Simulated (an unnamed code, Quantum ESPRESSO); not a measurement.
## TbP: vibrational entropy S against temperature, fitted and tested on a withheld row

System: TbP, 1 Tb and 1 P in the cell, space group Fm-3m. Cell as run: a = 3.965, b = 3.965, c = 3.965 Å, angles 60.0, 60.0, 60.0°, 2 atoms.

Method: DFT PBEsol, scalar-relativistic, plane waves, PseudoDojo norm-conserving, 4f in core pseudopotentials (Quantum ESPRESSO 7.5). Settings shared by all rows: cutoff 42 Ry, 12×12×12 k-mesh, Methfessel-Paxton occupations, smearing width 0.02 Ry, 4×4×4 q-mesh, acoustic sum rule “crystal”, DOS mesh 14×14×14. The files freeze the 4f shell of Tb into the core, so its moment is left out. These are harmonic frequencies at zero temperature: anharmonic shifts and linewidths and thermal expansion are left out. Spin-orbit coupling is left out, which can matter for the heavy elements here. The 4f electrons are frozen in the core as for a trivalent ion, in files made for PBE, so their moments and any magnetic order are left out. The relaxation ran at 42 Ry, under the 50 Ry recommended for these files; the stress of so short a basis can leave the cell about one per cent too small. The cutoff lies under the value recommended for these files.

Harmonic thermodynamic functions per atom, summed over the density of states scaled to three modes an atom; melting is ignored.

Computed values, one withheld:

```csv
temperature (K),vibrational entropy S (J/mol-atom/K)
0,0.00
50,2.85
100,9.83
200,22.24
300,31.20
400,37.94
500,?
600,47.74
700,51.52
800,54.81
900,57.71
1000,60.32
```

**Question.** What vibrational entropy S should the row at temperature = 500 K hold? Fit a suitable law to the other rows.

**Law.** At high temperature the harmonic entropy is S = 3R [ln(T/θ₀) + 1] + b/T², with kθ₀ the geometric mean of ħω, so S − 3R ln T is a straight line in 1/T² (3R = 24.943 J/(mol K), T in K). Only rows from 300 K up are used. In symbols, S − 3R ln T = c0 + c1 (10⁴/T²), with vibrational entropy S in J/mol-atom/K.

**Fit.** Least squares on 7 rows: the means are 0.0371096 for 10⁴/T² and -111.737 for S − 3R ln T; the sums about the means are Sxx = 0.00829651 and Sxy = 0.074727. So c1 = Sxy/Sxx = 9.007 and c0 = -111.737 − c1 × 0.0371096 = -112.072.

```csv
temperature (K),10⁴/T²,S − 3R ln T,computed,fit,computed − fit
300,0.11111,-111.0717,31.20,31.200,0.000
400,0.0625,-111.5075,37.94,37.938,0.002
600,0.027778,-111.8212,47.74,47.739,0.001
700,0.020408,-111.8862,51.52,51.518,0.002
800,0.015625,-111.9269,54.81,54.806,0.004
900,0.012346,-111.9649,57.71,57.714,-0.004
1000,0.01,-111.9829,60.32,60.321,-0.001
```

The intercept is 3R (1 − ln θ₀), so θ₀ = exp(1 − c0/3R) = 243 K, or 169 cm⁻¹.

**Prediction.** At temperature = 500 K, 10⁴/T² = 0.04, the fit gives S − 3R ln T = -111.7117, so the law predicts 43.302 J/mol-atom/K. The computed value is 43.31 J/mol-atom/K, 0.008 above the prediction (under 0.1 % of it). The row lies between fitted rows, so this is an interpolation.

Measured cost of this study's runs, whether or not they are used above (PBEsol, TbP, 2 atoms, k-mesh 12×12×12, cutoff 42 Ry, q-mesh 4×4×4), on shared hosts:

| program | run | hardware | wall time |
| --- | --- | --- | --- |
| Quantum ESPRESSO's ph.x | phonons by linear response | 4 MPI ranks of Arm Neoverse V1 | 38 min |
| Quantum ESPRESSO's matdyn.x | phonon density of states, Eliashberg function | 1 thread of Arm Neoverse V1 | 13 s |

Each time is that of one step. Some steps read the files of earlier runs, which need not all be listed here.

[Host names and launcher messages were left out of these logs when they were recorded.]

[Logs are printed without paths, hosts, clocks, repeated set-up lines and the standing remarks that a program may print on its own settings, such as how far it seeks lower states.]

[Hosts, paths, dates, database ids (printed as entryN), source tags and the programs' standing remarks are cut or masked in the printed files.]
